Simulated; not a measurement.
## Magnetic state of TiFeH2 from several starts

Does TiFeH2 prefer parallel or opposed moments?

Calculated with an electronic-structure code; PBEsol; plane-wave spin-polarised DFT, collinear, default PAW files, self-consistent single point.

## (1) The structure

It takes space group P2/m (No. 10, monoclinic). Conventional cell: a = 4.697 Å, b = 2.835 Å, c = 4.708 Å, α = 90.00°, β = 97.05°, γ = 90.00°. Nearest to Ti lie 7 H at 1.91 to 2.15 Å. Fe has 5 H at 1.65 to 1.97 Å nearest. Nearest to H lie 2 Fe at 1.65 Å and 4 Ti at 2.12 Å. Nearest to H lie 2 Fe at 1.76 Å and 4 Ti at 2.15 Å. H has 2 Ti at 1.91 Å and 4 Fe at 1.97 Å nearest. H has 2 Fe at 1.90 Å and 4 Ti at 2.10 Å nearest. Farther neighbours are not listed.

## (2) Order 1, typed as ferro ++

The first start has every moment pointing the same way.

Contents of input.yaml:

```yaml
crystal:
  lattice:
    - [4.697, 0.0, 0.0]
    - [0.0, 2.835, 0.0]
    - [-0.5778385306, 0.0, 4.6724048019]
  atoms:
    - { symbol: Ti, position: [0.769, 0.5, 0.726] }
    - { symbol: Ti, position: [0.231, 0.5, 0.274] }
    - { symbol: Fe, position: [0.264, 0.0, 0.8], spin: 2.8 }
    - { symbol: Fe, position: [0.736, 0.0, 0.2], spin: 2.8 }
    - { symbol: H, position: [0.0, 0.0, 0.0] }
    - { symbol: H, position: [0.0, 0.0, 0.5] }
    - { symbol: H, position: [0.5, 0.5, 0.0] }
    - { symbol: H, position: [0.5, 0.0, 0.5] }
magnetization:
  spin_polarized: true
kpoints:
  mp_grid: { grid: [8, 12, 8] }
hamiltonian:
  xc: pbesol
scf:
  occupations: { method: fermi_dirac, width: 0.1 }
  lower_state_search: "off"
checkpoint:
  write: ground.run
  compress: false
  write_wavefunctions: false
  write_every: 100000
```

Launch:

```sh
$ dft run input.yaml --threads 4 --pin off --max-ram 8192MiB --backend cpu --events-out ev --progress --plain --runs-dir out
```

Numbers of over 12 decimals in the logs are rounded to 6 here.

Log:

```text
Engine: dft, aarch64-unknown-linux-gnu
Pseudopotentials: kind: paw
Pseudopotential: Ti, paw, valence charge 12, recommended cutoff 420 eV (normal), Ti.paw
Pseudopotential: Fe, paw, valence charge 16, recommended cutoff 420 eV (normal), Fe.paw
Pseudopotential: H, paw, valence charge 1, recommended cutoff 420 eV (normal), H.paw
Functional definition: PBEsol
  exchange = pbesol_x
  correlation = pbesol_c
Crystal: 8 atoms, lattice volume = 62.218 Å³
Basis set: ecut = 420 eV, 1233 PW (Γ)
Bands: 41, of which v1, the nominal top of the filled ones, is band 30 counted from 1 (29 counted from 0)
Symmetry: 4 space group operations
Space group: P2/m (ITA 10), of the structure as read, at distance tolerance 4.0e-5 Å
Magnetic group: BNS 10.42 (UNI 49), of the structure as read, at distance tolerance 4.0e-5 Å
k-points: 238 of 768
Non-local potential: Ti, projectors of the file, l = 0: 3, l = 1: 2, l = 2: 3, l = 3: 1
Non-local potential: Fe, projectors of the file, l = 0: 3, l = 1: 2, l = 2: 3, l = 3: 1
Non-local potential: H, projectors of the file, l = 0: 2, l = 1: 1
PAW form: soft (Blöchl's): semilocal exchange-correlation on the pseudo side does not see the compensation charge
PAW frozen core: Ti, regenerated for the run's functional, and the local potential with it (the file was generated under x = pbe(κ = 0.804, μ = 0.219515), c = pbe(β = 0.066725))
PAW frozen core: Fe, regenerated for the run's functional, and the local potential with it (the file was generated under x = pbe(κ = 0.804, μ = 0.219515), c = pbe(β = 0.066725))
PAW one-centre angular grid: Ti, 590 points (default); XC on 64 Gauss nodes
PAW one-centre angular grid: Fe, 590 points (default); XC on 64 Gauss nodes
PAW one-centre angular grid: H, 110 points (default); XC on 64 Gauss nodes
Initial density: superposition of atomic densities (chi_scale 0.1, normalization cell, long waves kept (reshape's long-wave potential 0.03 eV rms))
Starting moments: Σ|m| = 5.6 μB on 2 of 8 sites
Initial wavefunctions: pseudopotential atomic-orbital guess
Functional: x = pbesol(κ = 0.804, μ = 0.123457), c = pbesol(β = 0.046)
SCF iter   1: F=—  HF=-13912.339036 eV  |F-HF|=—  |Δ(HF+E_count)|=         —  Δρ=1.43e-1 (↑1.43e-1 ↓6.05e-2)  dr2=2.10e1  dr2_m=1.37e0  M=3.646 μB ∫|m|=4.606 μB  β_m=0.30  ethr=3.10e-3  ⟨swp⟩=5.3  Hψ=62976  notcnv=0
preconditioner: auto → Kerker (q_TF=auto, 2.712 Å⁻¹)  [metal: Δε(μ)=0.001 eV  Ē_g=6.047 eV  σ=0.100 eV  W_gap=0.00  n_scr=22 (ndim 8)  ℏωp=24.9 eV  f_vac=0.000  D(μ)=5.44/eV (n_scr^D=64)]
spin=Collinear: Kerker preconditioning applied to the charge; magnetization (m = ρ↑ − ρ↓) channel mixes plain (no charge-response kernel on spin).
SCF iter   2: F=—  HF=-13912.327800 eV  |F-HF|=—  |Δ(HF+E_count)|=   1.12e-2  Δρ=1.63e-1 (↑5.32e-2 ↓1.63e-1)  dr2=2.72e1  dr2_m=3.45e0  M=2.068 μB ∫|m|=3.047 μB  β_m=0.30  ethr=3.10e-3  ⟨swp⟩=3.0  Hψ=45243  notcnv=0  defer=137
SCF iter   3: F=—  HF=-13910.818224 eV  |F-HF|=—  |Δ(HF+E_count)|=    1.51e0  Δρ=5.41e-2 (↑5.41e-2 ↓2.35e-2)  dr2=1.38e0  dr2_m=6.09e-1  M=2.771 μB ∫|m|=3.796 μB  β_m=0.30  ethr=3.10e-3  ⟨swp⟩=3.0  Hψ=37912  notcnv=0  defer=447
SCF iter   4: F=—  HF=-13910.510572 eV  |F-HF|=—  |Δ(HF+E_count)|=   3.08e-1  Δρ=2.46e-2 (↑2.28e-2 ↓2.46e-2)  dr2=2.11e-1  dr2_m=2.67e-1  M=2.790 μB ∫|m|=3.827 μB  β_m=1.00  ethr=2.30e-3  ⟨swp⟩=2.4  Hψ=31994  notcnv=0  defer=331
SCF iter   5: F=—  HF=-13910.601729 eV  |F-HF|=—  |Δ(HF+E_count)|=   9.12e-2  Δρ=2.03e-2 (↑1.05e-2 ↓2.03e-2)  dr2=4.19e-1  dr2_m=8.79e-2  M=2.368 μB ∫|m|=3.544 μB  β_m=0.30  ethr=3.51e-4  ⟨swp⟩=2.7  Hψ=39412  notcnv=0  defer=53
SCF iter   6: F=—  HF=-13910.590710 eV  |F-HF|=—  |Δ(HF+E_count)|=   1.10e-2  Δρ=1.12e-2 (↑9.16e-3 ↓1.12e-2)  dr2=7.94e-3  dr2_m=5.81e-2  M=2.348 μB ∫|m|=3.514 μB  β_m=0.30  ethr=3.51e-4  ⟨swp⟩=2.1  Hψ=31610  notcnv=0  defer=53
Mixer restart at iter 6: flushing history
spin-set hold released at iteration 6 (site moments contracting): the magnetisation degrees of freedom join the quasi-Newton model from the next iteration; the mixer history was flushed
SCF iter   7: F=—  HF=-13910.604222 eV  |F-HF|=—  |Δ(HF+E_count)|=   1.35e-2  Δρ=1.22e-2 (↑1.02e-2 ↓1.22e-2)  dr2=7.29e-3  dr2_m=7.03e-2  M=2.251 μB ∫|m|=3.405 μB  β_m=0.35  ethr=1.32e-5  ⟨swp⟩=2.0  Hψ=26608  notcnv=0  defer=45
SCF iter   8: F=—  HF=-13910.649231 eV  |F-HF|=—  |Δ(HF+E_count)|=   4.50e-2  Δρ=1.53e-2 (↑1.53e-2 ↓6.00e-3)  dr2=5.75e-2  dr2_m=6.22e-2  M=1.965 μB ∫|m|=3.053 μB  β_m=0.82  ethr=1.22e-5  ⟨swp⟩=2.0  Hψ=35805  notcnv=0  defer=45
SCF iter   9: F=—  HF=-13910.720999 eV  |F-HF|=—  |Δ(HF+E_count)|=   7.18e-2  Δρ=2.69e-2 (↑5.87e-3 ↓2.69e-2)  dr2=6.82e-1  dr2_m=8.65e-2  M=1.431 μB ∫|m|=2.371 μB  β_m=0.40  ethr=1.22e-5  ⟨swp⟩=2.5  Hψ=40362  notcnv=0  defer=47  recentre
[...]
SCF iter  17: F=—  HF=-13910.734951 eV  |F-HF|=—  |Δ(HF+E_count)|=   1.06e-5  Δρ=2.04e-4 (↑1.95e-4 ↓2.04e-4)  dr2=6.03e-5  dr2_m=7.66e-6  M=0.172 μB ∫|m|=0.226 μB  β_m=0.94  ethr=3.32e-7  ⟨swp⟩=1.5  Hψ=21690  notcnv=0  defer=46
SCF iter  18: F=—  HF=-13910.734965 eV  |F-HF|=—  |Δ(HF+E_count)|=   1.33e-5  Δρ=2.58e-4 (↑2.58e-4 ↓2.15e-4)  dr2=1.44e-4  dr2_m=4.06e-6  M=0.157 μB ∫|m|=0.210 μB  β_m=0.92  ethr=1.00e-7  ⟨swp⟩=1.8  Hψ=22498  notcnv=0  defer=48
SCF iter  19: F=—  HF=-13910.734991 eV  |F-HF|=—  |Δ(HF+E_count)|=   2.64e-5  Δρ=1.06e-4 (↑5.02e-5 ↓1.06e-4)  dr2=7.46e-6  dr2_m=2.00e-6  M=0.110 μB ∫|m|=0.148 μB  β_m=0.77  ethr=1.00e-7  ⟨swp⟩=2.0  Hψ=33268  notcnv=0  defer=48
SCF iter  20: F=—  HF=-13910.735009 eV  |F-HF|=—  |Δ(HF+E_count)|=   1.76e-5  Δρ=5.48e-5 (↑3.29e-5 ↓5.48e-5)  dr2=8.30e-7  dr2_m=7.15e-7  M=0.062 μB ∫|m|=0.083 μB  β_m=0.89  ethr=1.24e-8  ⟨swp⟩=2.9  Hψ=38011  notcnv=0  defer=49
SCF iter  21: F=—  HF=-13910.735017 eV  |F-HF|=—  |Δ(HF+E_count)|=   8.32e-6  Δρ=5.53e-5 (↑5.53e-5 ↓4.46e-5)  dr2=7.86e-6  dr2_m=6.60e-8  M=0.016 μB ∫|m|=0.022 μB  β_m=0.61  ethr=1.38e-9  ⟨swp⟩=3.0  Hψ=42748  notcnv=0  defer=50  recentre
SCF iter  22: F=—  HF=-13910.735017 eV  |F-HF|=—  |Δ(HF+E_count)|=   2.59e-7  Δρ=1.26e-5 (↑1.21e-5 ↓1.26e-5)  dr2=1.02e-7  dr2_m=5.51e-8  M=0.012 μB ∫|m|=0.016 μB  β_m=0.86  ethr=1.38e-9  ⟨swp⟩=2.3  Hψ=33528  notcnv=0  defer=49
SCF iter  23: F=—  HF=-13910.735017 eV  |F-HF|=—  |Δ(HF+E_count)|=   3.35e-7  Δρ=6.74e-6 (↑6.74e-6 ↓5.70e-6)  dr2=1.10e-7  dr2_m=1.82e-9  M=0.003 μB ∫|m|=0.004 μB  β_m=0.85  ethr=1.67e-10  ⟨swp⟩=3.9  Hψ=52188  notcnv=0
iter 24 did not close the SCF: its close was put off for a magnetic moment that had not settled (scf_convergence_deferred on its scf_iter line)
SCF iter  24: F=-13910.735017 eV  HF=-13910.735017 eV  |F-HF|=7.45e-9  |Δ(HF+E_count)|=   1.03e-8  Δρ=1.70e-6 (↑1.70e-6 ↓1.58e-6)  dr2=7.71e-9  dr2_m=9.08e-11  M=0.001 μB ∫|m|=0.001 μB  β_m=0.75  ethr=1.67e-10  ⟨swp⟩=1.0  Hψ=54305  notcnv=0
SCF iter  25: F=-13910.735017 eV  HF=-13910.735017 eV  |F-HF|=5.82e-11  |Δ(HF+E_count)|=  4.18e-10  Δρ=3.02e-7 (↑3.02e-7 ↓2.60e-7)  dr2=1.25e-10  dr2_m=1.15e-11  M=0.000 μB ∫|m|=0.000 μB  ethr=1.29e-11  ⟨swp⟩=1.0  Hψ=53822  notcnv=0
WARN: the starting moments were not kept: the SCF closed with an absolute magnetisation of 2.0e-4 μB, where they sum to 5.6 μB in size (2 sites). That is at most 0.1 of that sum. Measured as dr2_m measures the in/out step, that magnetisation stands 2.6e-8 eV from none, at or under the dr2_threshold of 1.0e-7 eV: it is no larger than a step whose dr2_m would equal this threshold. The system may hold no moment; this SC [...]
SCF 1 converged in 25 iterations: F = -13910.735017 eV  dr2 = 1.25e-10
  greatest PAW one-centre occupation: 1.000 electrons in one spin orbital (limit 2), on the Fe atom at site 3 (counted from 0), in its partial waves of l = 1
SCF converged after 25 iterations
Magnetization: 0.0002 μB (30.0001 up, 29.9999 down)
Absolute magnetization: 0.0002 μB (∫|ρ↑−ρ↓|, with the PAW one-centre terms)
Spin contamination: 0.0000 ħ² per cell (⟨S²⟩ above its minimum at these occupations)
Per-site moments (μB) at R_I (Å): [(-3.7403945373532705e-6, 0.789222), (-3.7403945373948044e-6, 0.789222), (7.166552583199948e-5, 0.679166), (7.166552583218963e-5, 0.679166), (7.359585011937979e-7, 0.679166), (5.509312261871637e-7, 0.726583), (-7.231190928482544e-7, 0.789222), (3.339493113202242e-8, 0.783527)]
Free energy (F): -13910.735017 eV
Harris-Foulkes:  -13910.735017 eV  (|F-HF|=5.82e-11)
Internal energy: -13910.542994 eV  (E = F + TS)
E sigma→0 (E₀):  -13910.639006 eV
Entropy (-TS):   -0.192023 eV (-24.003 meV/atom)
Fermi energy:    15.203466 eV
--- Per-component energies (eV) ---
  E_band       = -774.784671
  E_kinetic    = 1312.261540
  E_local      = -6359.060728  (includes V_loc(G=0)·N_el)
  E_nonlocal   = 457.317160
  E_hartree    = 2674.284043
  E_xc         = -468.154330
  E_vxc        = -598.907102  (∫ρ·V_xc dr)
  E_paw        = -4714.186718  (= ΣΔE_a)
  E_vpaw       = -934.960699  (= ΣTr[D̂ρ^β])
  E_aug_tail   = -0.002261  (compensation charges beyond the density's cutoff)
  E_ewald      = -6813.638872
  E_core_change = 0.637172  (= ΣΔE_core)
  E_smearing   = -0.192023  (= −TS)
  E_closure    = -0.000000  (closes the sum)
  Σ components = -13910.735017   (vs F -13910.735017, Δ=0.00e0)
```

The job ended after 38 s (4 threads of Arm Neoverse V2, shared host; peak memory 0.98 GiB).

Site moment by atom:

```tsv
atom	site moment (μB)
Ti1	0.0000
Ti2	0.0000
Fe3	0.0001
Fe4	0.0001
H5	0.0000
H6	0.0000
H7	0.0000
H8	0.0000
```

The run ends non-magnetic by the rule used here (no moment over 0.15 μB; the largest is 0.000).

## (3) Run 2 (antiferro +−)

Now an order with opposed moments, at the same cutoff and smearing.

input.yaml, as its differences from that of step 2:

```diff
@@ -9,3 +9,3 @@
     - { symbol: Fe, position: [0.264, 0.0, 0.8], spin: 2.8 }
-    - { symbol: Fe, position: [0.736, 0.0, 0.2], spin: 2.8 }
+    - { symbol: Fe, position: [0.736, 0.0, 0.2], spin: -2.8 }
     - { symbol: H, position: [0.0, 0.0, 0.0] }
```

Log:

```text
[...]
Crystal: 8 atoms, lattice volume = 62.218 Å³
Basis set: ecut = 420 eV, 1233 PW (Γ)
Bands: 41, of which v1, the nominal top of the filled ones, is band 30 counted from 1 (29 counted from 0)
Symmetry: 2 space group operations
[...]
k-points: 238 of 768 (time reversal used)
[...]
Starting moments: Σ|m| = 5.6 μB on 2 of 8 sites
Starting magnetic order: antiferromagnet; an inversion exchanges its spin sublattices: spin-degenerate at every k-point
[...]
SCF iter   1: F=—  HF=-13912.447740 eV  |F-HF|=—  |Δ(HF+E_count)|=         —  Δρ=1.02e-1 (↑1.02e-1 ↓1.02e-1)  dr2=1.79e1  dr2_m=1.12e0  M=-0.000 μB ∫|m|=4.513 μB  β_m=0.30  ethr=3.10e-3  ⟨swp⟩=5.2  Hψ=63398  notcnv=0  defer=9
[...]
SCF iter  23: F=-13910.770889 eV  HF=-13910.770889 eV  |F-HF|=2.04e-8  |Δ(HF+E_count)|=   1.24e-9  Δρ=5.85e-6 (↑1.53e-6 ↓5.85e-6)  dr2=2.60e-8  dr2_m=5.26e-9  M=-0.000 μB ∫|m|=2.487 μB  ethr=1.67e-10  ⟨swp⟩=2.0  Hψ=35634  notcnv=0
SCF 1 converged in 23 iterations: F = -13910.770889 eV  dr2 = 2.60e-8
[...]
SCF converged after 23 iterations
Magnetization: -0.0002 μB (29.9999 up, 30.0001 down)
Absolute magnetization: 2.5151 μB (∫|ρ↑−ρ↓|, with the PAW one-centre terms)
[...]
Per-site moments (μB) at R_I (Å): [(-0.00707375, 0.789222), (0.00713122, 0.789222), (0.892260, 0.679166), (-0.892555, 0.679166), (-2.0064096754191426e-9, 0.679166), (3.408772786186092e-8, 0.726583), (2.6230558774083066e-6, 0.789222), (1.2341046986084647e-6, 0.783527)]
Free energy (F): -13910.770889 eV
[...]
Internal energy: -13910.593042 eV  (E = F + TS)
E sigma→0 (E₀):  -13910.681965 eV
Entropy (-TS):   -0.177846 eV (-22.231 meV/atom)
Fermi energy:    15.273221 eV
[...]
```

Run time: 54 s. Hardware: 4 threads; peak memory 1 GiB; 3.5 min of CPU time.

Site moment by atom:

```tsv
atom	site moment (μB)
Ti1	-0.007
Ti2	0.007
Fe3	0.892
Fe4	-0.893
H5	0.000
H6	0.000
H7	0.000
H8	0.000
```

The run ends antiferromagnetic, with moments up to 0.893 μB, 4.48 meV an atom below the first run in free energy.

## (4) Start 3: antiferro q=(0,1/2,1/2) +−+−

Wavevectors q are in fractions of the reciprocal vectors of the first cell as typed.

The cell is doubled to 16 atoms to hold this order.

Contents of input.yaml:

```yaml
crystal:
  lattice:
    - [4.697, 0.0, 0.0]
    - [0.0, 5.67, 0.0]
    - [-0.5778385306, 2.835, 4.6724048019]
  atoms:
    - { symbol: Ti, position: [0.769, 0.887, 0.726] }
    - { symbol: Ti, position: [0.769, 0.387, 0.726] }
    - { symbol: Ti, position: [0.231, 0.113, 0.274] }
    - { symbol: Ti, position: [0.231, 0.613, 0.274] }
    - { symbol: Fe, position: [0.264, 0.6, 0.8], spin: 2.8 }
    - { symbol: Fe, position: [0.264, 0.1, 0.8], spin: -2.8 }
    - { symbol: Fe, position: [0.736, 0.9, 0.2], spin: 2.8 }
    - { symbol: Fe, position: [0.736, 0.4, 0.2], spin: -2.8 }
    - { symbol: H, position: [0.0, 0.0, 0.0] }
    - { symbol: H, position: [0.0, 0.5, 0.0] }
    - { symbol: H, position: [0.0, 0.75, 0.5] }
    - { symbol: H, position: [0.0, 0.25, 0.5] }
    - { symbol: H, position: [0.5, 0.25, 0.0] }
    - { symbol: H, position: [0.5, 0.75, 0.0] }
    - { symbol: H, position: [0.5, 0.75, 0.5] }
    - { symbol: H, position: [0.5, 0.25, 0.5] }
magnetization:
  spin_polarized: true
kpoints:
  mp_grid: { grid: [7, 7, 7] }
hamiltonian:
  xc: pbesol
scf:
  occupations: { method: fermi_dirac, width: 0.1 }
  lower_state_search: "off"
checkpoint:
  write: ground.run
  compress: false
  write_wavefunctions: false
  write_every: 100000
```

Log:

```text
[...]
Crystal: 16 atoms, lattice volume = 124.435 Å³
Basis set: ecut = 420 eV, 2457 PW (Γ)
Bands: 82, of which v1, the nominal top of the filled ones, is band 60 counted from 1 (59 counted from 0)
Symmetry: 4 space group operations
[...]
k-points: 100 of 343
[...]
Starting moments: Σ|m| = 11.2 μB on 4 of 16 sites
[...]
Free energy (F): -27821.470072 eV
[...]
Internal energy: -27821.086518 eV  (E = F + TS)
E sigma→0 (E₀):  -27821.278295 eV
Entropy (-TS):   -0.383553 eV (-23.972 meV/atom)
Fermi energy:    15.203653 eV
[...]
[key lines of the parts left out:]
SCF converged after 29 iterations
Magnetization: 0.0000 μB (60.0000 up, 60.0000 down)
```

Wall time 52 s (4 threads); peak memory 1.4 GiB.

Site moment by atom:

```tsv
atom	site moment (μB)
Ti1	0.000
Ti2	0.000
Ti3	0.000
Ti4	0.000
Fe5	0.135
Fe6	-0.135
Fe7	0.135
Fe8	-0.135
H9	0.000
H10	0.000
H11	0.001
H12	-0.001
H13	0.000
H14	0.000
H15	0.000
H16	0.000
```

The run ends non-magnetic by the rule used here (no moment over 0.15 μB; the largest is 0.135).

[end of part 1 of 2]

[Logs and program files are shortened in this print: banners, set-up blocks, solver, clock and traceback lines can be left out without a mark of their own.]

[Logs are printed without paths, hosts, clocks, repeated set-up lines and the standing remarks that a program may print on its own settings, such as how far it seeks lower states.]

[Hosts, paths, dates, database ids (printed as entryN), source tags and the programs' standing remarks are cut or masked in the printed files.]

[Where a cell is said to come from a database of computed structures, the database is the Materials Project.]
